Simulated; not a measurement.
## ScAl3: what the settings do to the optical spectrum

Settings are changed, step by step, from a base run on ScAl3.

Calculated with an electronic-structure code; DFT, PBE, plane-wave PAW, default files, scalar-relativistic, independent-particle optical response without local fields.

## (1) Set-up

Symmetry: Pm-3m, No. 221, cubic system. The conventional cell has a = 4.088 Å, b = 4.088 Å, c = 4.088 Å, α = 90.00°, β = 90.00°, γ = 90.00°. Sc has 12 Al at 2.89 Å nearest. Nearest to Al lie 8 Al at 2.89 Å and 4 Sc at 2.89 Å. Farther neighbours are not listed.

## (2) Spectrum

With the density converged, the vertical transitions are summed over the zone.

The input, input.yaml:

```yaml
crystal:
  lattice:
    - [4.08780657, 0.0, 0.0]
    - [0.0, 4.08780657, 0.0]
    - [0.0, 0.0, 4.08780657]
  atoms:
    - { symbol: Sc, position: [0.0, 0.0, 0.0] }
    - { symbol: Al, position: [0.5, 0.5, 0.0] }
    - { symbol: Al, position: [0.0, 0.5, 0.5] }
    - { symbol: Al, position: [0.5, 0.0, 0.5] }
kpoints:
  mp_grid: { grid: [7, 7, 7] }
scf:
  occupations: { method: fermi_dirac, width: 0.05 }
hamiltonian:
  xc: pbe
  pseudopotentials: { kind: paw }
output:
  optics:
    e_range: [0, 20]
    de: 0.05
    sigma: 0.1
    drude_damping: 0.05
    nscf_kmesh: { grid: [8, 8, 8] }
    bands: { spectra_wanted_up_to: 20 }
```

Started as:

```console
$ dft run input.yaml --threads 4 --pin off --max-ram 8192MiB --backend cpu --events-out ev --progress --plain --runs-dir out
```

Numbers of over 12 decimals in the logs are rounded to 6 here.

What it wrote:

```text
[...]
Crystal: 4 atoms, lattice volume = 68.308 Å³
Basis set: ecut = 420 eV, 1357 PW (Γ)
Bands: 14, of which v1, the nominal top of the filled ones, is band 10 counted from 1 (9 counted from 0)
[...]
Space group: Pm-3m (ITA 221), of the structure as read, at distance tolerance 4.1e-5 Å
k-points: 20 of 343
[...]
SCF 1 converged in 8 iterations: F = -3750.137512 eV  dr2 = 4.80e-13
[...]
SCF converged after 8 iterations
Free energy (F): -3750.137512 eV
[...]
Fermi energy:    9.156976 eV
[...]
(head of the table of spectra)
# intraband_term = drude
# n_periodic_directions = 3
# eps1_interband_at_0(xx yy zz xy xz yz) = 45.947687 45.947687 45.947687 -0.000000 0.000000 0.000000
# eps1_interband_at_0_completed(xx yy zz) = 45.961331 45.961331 45.961331
# k_sum = mesh_cells
# eps2_relative_error = 0.0015
# drude_weight_relative_error = 0.0069
# eps1_interband_at_0_relative_error = 0.0048
# f_sum_interband_n_eff(xx yy zz) = 14.145444 14.145444 14.145444
# f_sum_interband_n_eff_momentum_only(xx yy zz) = 12.553580 12.553580 12.553580
# fermi_ev = 9.250981
# fermi_mp_grid = 8 8 8
# fermi_mp_shift = 0 0 0
# occupation_method = fermi_dirac
# smearing_width_ev = 5e-2
# drude_damping_ev = 5e-2
# drude_plasma_energy_squared_ev2(xx yy zz xy xz yz) = 32.766138 32.766138 32.766138 0.000000 0.000000 0.000000
# drude_plasma_energy_ev(xx yy zz) = 5.724171 5.724171 5.724171
# f_sum_intraband_n_eff(xx yy zz) = 1.623236 1.623236 1.623236
# f_sum_n_eff(xx yy zz) = 15.768680 15.768680 15.768680 of n_electrons = 20.000000
```

Wall time 25 s (4 threads of Intel Xeon Platinum 8259CL at 2.50GHz (Skylake/Cascade Lake), shared host); peak memory 1.4 GiB; 91 s of CPU time.

This step gave:

```
main peak of the optical conductivity above 1 eV, first axis : 2.004 eV
centre of weight of the strongest loss peak in the window    : 14.95 eV
Drude plasma energy, first axis                              : 5.724 eV
bands summed                                                 : 45
spectra valid up to                                          : 24.19 eV
program's estimate of the k-sum error in Im epsilon          : 0.15 %
electrons in the f-sum                                       : 15.77
```

The Im ε, any direction by photon energy; read off at these points:

| photon energy (eV) | Im ε, any direction |
| --- | --- |
| 0.5 | 18.7 |
| 1.0 | 18.1 |
| 1.5 | 28.4 |
| 2.0 | 42.0 |
| 2.5 | 25.8 |
| 3.0 | 19.5 |
| 3.5 | 12.2 |
| 4.0 | 15.1 |
| 4.5 | 14.1 |
| 5.0 | 10.1 |
| 5.5 | 6.99 |
| 6.0 | 4.33 |
| 6.5 | 3.08 |
| 7.0 | 2.11 |
| 7.5 | 1.44 |
| 8.0 | 0.873 |
| 8.5 | 0.593 |
| 9.0 | 0.549 |
| 9.5 | 0.420 |
| 10.0 | 0.368 |
| 10.5 | 0.260 |
| 11.0 | 0.228 |
| 11.5 | 0.172 |
| 12.0 | 0.140 |
| 12.5 | 0.118 |
| 13.0 | 0.109 |
| 13.5 | 0.0843 |
| 14.0 | 0.0713 |
| 14.5 | 0.0690 |
| 15.0 | 0.0647 |
| 15.5 | 0.0602 |
| 16.0 | 0.0636 |
| 16.5 | 0.0689 |
| 17.0 | 0.0652 |
| 17.5 | 0.0570 |
| 18.0 | 0.0471 |
| 18.5 | 0.0411 |
| 19.0 | 0.0420 |
| 19.5 | 0.0390 |
| 20.0 | 0.0367 |

The Im ε, any direction has a distinct peak at 1.95 eV. 

## (3) Functional LDA

The cell stays as it is, so only the potential changes with the functional.

This step: DFT, LDA, plane-wave PAW, default files, scalar-relativistic, independent-particle optical response without local fields.

input.yaml, as its differences from that of step 2:

```diff
@@ -15,3 +15,3 @@
 hamiltonian:
-  xc: pbe
+  xc: lda
   pseudopotentials: { kind: paw }
```

What it wrote:

```text
[...]
Crystal: 4 atoms, lattice volume = 68.308 Å³
Basis set: ecut = 420 eV, 1357 PW (Γ)
Bands: 14, of which v1, the nominal top of the filled ones, is band 10 counted from 1 (9 counted from 0)
[...]
k-points: 20 of 343
[...]
SCF 1 converged in 8 iterations: F = -3629.616211 eV  dr2 = 4.64e-12
[...]
SCF converged after 8 iterations
Free energy (F): -3629.616211 eV
[...]
Fermi energy:    8.916237 eV
[...]
(head of the table of spectra)
# intraband_term = drude
# n_periodic_directions = 3
[...]
# eps1_interband_at_0_completed(xx yy zz) = 50.793016 50.793016 50.793016
# k_sum = mesh_cells
# eps2_relative_error = 0.0015
# drude_weight_relative_error = 0.0064
# eps1_interband_at_0_relative_error = 0.0052
# f_sum_interband_n_eff(xx yy zz) = 14.105126 14.105126 14.105126
# f_sum_interband_n_eff_momentum_only(xx yy zz) = 12.588579 12.588579 12.588579
# fermi_ev = 9.007956
# fermi_mp_grid = 8 8 8
# fermi_mp_shift = 0 0 0
# occupation_method = fermi_dirac
# smearing_width_ev = 5e-2
# drude_damping_ev = 5e-2
[...]
# drude_plasma_energy_ev(xx yy zz) = 5.695032 5.695032 5.695032
# f_sum_intraband_n_eff(xx yy zz) = 1.606752 1.606752 1.606752
# f_sum_n_eff(xx yy zz) = 15.711877 15.711877 15.711877 of n_electrons = 20.000000
```

Elapsed: 25 s, on 4 threads; peak memory 1.4 GiB; 92 s of CPU time.

This step gave:

| Property | Result |
| --- | --- |
| main peak of the optical conductivity above 1 eV, first axis | 1.981 eV |
| centre of weight of the strongest loss peak in the window | 14.90 eV |
| Drude plasma energy, first axis | 5.695 eV |
| spectra valid up to | 24.10 eV |
| electrons in the f-sum | 15.71 |

The Im ε has structure finer than the step of the table below, so its rows give means over 1 eV, whole bins alone (the curve runs from 0.3 to 20 eV). Peaks (eV: height): base run 1.9: 42.1; functional LDA 1.9: 42.1.

The runs together. Table of Im ε by photon energy; means over each step:

| photon energy (eV) | base run | functional LDA |
| --- | --- | --- |
| 1 | 17.8 | 18.4 |
| 2 | 35.5 | 35.6 |
| 3 | 18.1 | 18.1 |
| 4 | 14.0 | 14.5 |
| 5 | 10.3 | 10.2 |
| 6 | 4.57 | 4.41 |
| 7 | 2.15 | 2.05 |
| 8 | 0.961 | 0.901 |
| 9 | 0.520 | 0.504 |
| 10 | 0.346 | 0.333 |
| 11 | 0.222 | 0.211 |
| 12 | 0.143 | 0.137 |
| 13 | 0.105 | 0.102 |
| 14 | 0.0739 | 0.0720 |
| 15 | 0.0652 | 0.0643 |
| 16 | 0.0652 | 0.0661 |
| 17 | 0.0657 | 0.0655 |
| 18 | 0.0472 | 0.0458 |
| 19 | 0.0412 | 0.0413 |

The conductivity's main peak above 1 eV goes from 2.00 to 1.98 eV, the Drude plasma energy along the first axis goes from 5.72 to 5.70 eV and the centre of weight of the strongest loss peak goes from 15.0 to 14.9 eV, at about the same cost.

## (4) Functional r2SCAN

r2SCAN is a meta-GGA; through the kinetic-energy density it tends to open gaps somewhat over a GGA.

This step: DFT, r2SCAN, plane-wave PAW, default files, scalar-relativistic, independent-particle optical response without local fields.

input.yaml, as its differences from that of step 3:

```diff
@@ -15,3 +15,3 @@
 hamiltonian:
-  xc: lda
+  xc: r2scan
   pseudopotentials: { kind: paw }
```

What it wrote:

```text
[...]
Crystal: 4 atoms, lattice volume = 68.308 Å³
Basis set: ecut = 500 eV, 1743 PW (Γ), exchange–correlation on 120×120×120 points (64 copies of the dense FFT grid, shifted against one another)
Bands: 14, of which v1, the nominal top of the filled ones, is band 10 counted from 1 (9 counted from 0)
[...]
k-points: 20 of 343
[...]
SCF 1 converged in 10 iterations: F = -3763.775425 eV  dr2 = 2.52e-13
[...]
SCF converged after 10 iterations
Free energy (F): -3763.775425 eV
[...]
Fermi energy:    9.188183 eV
[...]
(head of the table of spectra)
# intraband_term = drude
# n_periodic_directions = 3
[...]
# eps1_interband_at_0_completed(xx yy zz) = 32.079623 32.079623 32.079623
# k_sum = mesh_cells
# eps2_relative_error = 0.0017
# drude_weight_relative_error = 0.0089
# eps1_interband_at_0_relative_error = 0.0037
# f_sum_interband_n_eff(xx yy zz) = 14.953451 14.953451 14.953451
# f_sum_interband_n_eff_momentum_only(xx yy zz) = 11.914425 11.914425 11.914425
# fermi_ev = 9.293309
# fermi_mp_grid = 8 8 8
# fermi_mp_shift = 0 0 0
# occupation_method = fermi_dirac
# smearing_width_ev = 5e-2
# drude_damping_ev = 5e-2
[...]
# drude_plasma_energy_ev(xx yy zz) = 5.906909 5.906909 5.906909
# f_sum_intraband_n_eff(xx yy zz) = 1.728530 1.728530 1.728530
# f_sum_n_eff(xx yy zz) = 16.681982 16.681982 16.681982 of n_electrons = 20.000000
```

Elapsed: 36 s, on 4 threads; peak memory 1.5 GiB; 2.2 min of CPU time.

Read-outs, printed or worked out from the files:

| Property | Result |
| --- | --- |
| main peak of the optical conductivity above 1 eV, first axis | 2.185 eV |
| centre of weight of the strongest loss peak in the window | 15.53 eV |
| Drude plasma energy, first axis | 5.907 eV |
| spectra valid up to | 25.64 eV |
| program's estimate of the k-sum error in Im epsilon | 0.17 % |
| electrons in the f-sum | 16.68 |

The runs together. Table of Im ε by photon energy; read off at these points:

| photon energy (eV) | base run | functional r2SCAN |
| --- | --- | --- |
| 0.50 | 18.7 | 17.3 |
| 1.00 | 18.1 | 15.9 |
| 1.50 | 28.4 | 17.3 |
| 2.00 | 42.0 | 35.5 |
| 2.15 | 34.5 | 39.5 |
| 2.50 | 25.8 | 27.9 |
| 3.00 | 19.5 | 19.7 |
| 3.50 | 12.2 | 12.0 |
| 4.00 | 15.1 | 11.1 |
| 4.50 | 14.1 | 14.0 |
| 5.00 | 10.1 | 12.1 |
| 5.50 | 6.99 | 8.53 |
| 6.00 | 4.33 | 5.99 |
| 6.50 | 3.08 | 3.96 |
| 7.00 | 2.11 | 2.89 |
| 7.50 | 1.44 | 2.07 |
| 8.00 | 0.873 | 1.40 |
| 8.50 | 0.593 | 0.936 |
| 9.00 | 0.549 | 0.605 |
| 9.50 | 0.420 | 0.564 |
| 10.00 | 0.368 | 0.457 |
| 10.50 | 0.260 | 0.368 |
| 11.00 | 0.228 | 0.296 |
| 11.50 | 0.172 | 0.247 |
| 12.00 | 0.140 | 0.205 |
| 12.50 | 0.118 | 0.167 |
| 13.00 | 0.109 | 0.137 |
| 13.50 | 0.0843 | 0.115 |
| 14.00 | 0.0713 | 0.106 |
| 14.50 | 0.0690 | 0.0819 |
| 15.00 | 0.0647 | 0.0769 |
| 15.50 | 0.0602 | 0.0709 |
| 16.00 | 0.0636 | 0.0662 |
| 16.50 | 0.0689 | 0.0599 |
| 17.00 | 0.0652 | 0.0650 |
| 17.50 | 0.0570 | 0.0693 |
| 18.00 | 0.0471 | 0.0631 |
| 18.50 | 0.0411 | 0.0555 |
| 19.00 | 0.0420 | 0.0476 |
| 19.50 | 0.0390 | 0.0421 |
| 20.00 | 0.0367 | 0.0407 |

The conductivity's main peak above 1 eV goes from 2.00 to 2.18 eV, the Drude plasma energy along the first axis goes from 5.72 to 5.91 eV and the centre of weight of the strongest loss peak goes from 15.0 to 15.5 eV, at 1.5 times the base run's time.

## (5) Cost and result

Times are for 4 threads of Intel Xeon Platinum 8259CL at 2.50GHz (Skylake/Cascade Lake), shared host. The series side by side:

| no. | run | Drude plasma energy, first axis (eV) | main peak of the optical conductivity above 1 eV, first axis (eV) | centre of weight of the strongest loss peak in the window (eV) | time | memory (GiB) |
| --- | --- | --- | --- | --- | --- | --- |
| 1 | spectrum | 5.724 | 2.004 | 14.95 | 25 s | 1.4 |
| 2 | functional LDA | 5.695 | 1.981 | 14.90 | 25 s | 1.4 |
| 3 | functional r2SCAN | 5.907 | 2.185 | 15.53 | 36 s | 1.5 |

## (6) What came out

* main peak of the optical conductivity above 1 eV, first axis: 2.00 eV
* Drude plasma energy, first axis: 5.72 eV
* centre of weight of the strongest loss peak in the window, first axis: 15.0 eV

The Drude plasma energy along the first axis moves most in “functional r2SCAN” (+3 %). It changes by under 1 % in “functional LDA”. Along x the bare Drude plasma energy is 5.7 eV; Re ε first rises through zero at 1.01 eV, far lower, because interband transitions screen the carriers. Im ε is 18 there, so the loss peak at that energy is weak. Across the runs of step 5 the Drude plasma energy, first axis runs from 5.70 eV (functional LDA) to 5.91 eV (functional r2SCAN). In the base run ε includes the program's bounded estimate of what the bands above those summed add. The carriers' damping of 0.05 eV is typed, not computed; at 0.8 eV the carriers give 20 % of Im ε along the first axis; the rest comes from the sum over bands, which at low energy also holds close bands and the noise of the mesh. The Fermi-Dirac width of 0.05 eV acts as an electron temperature of 580 K in the carriers' term.

[Logs are printed without paths, hosts, clocks, repeated set-up lines and the standing remarks that a program may print on its own settings, such as how far it seeks lower states.]

[Hosts, paths, dates, database ids (printed as entryN), source tags and the programs' standing remarks are cut or masked in the printed files.]
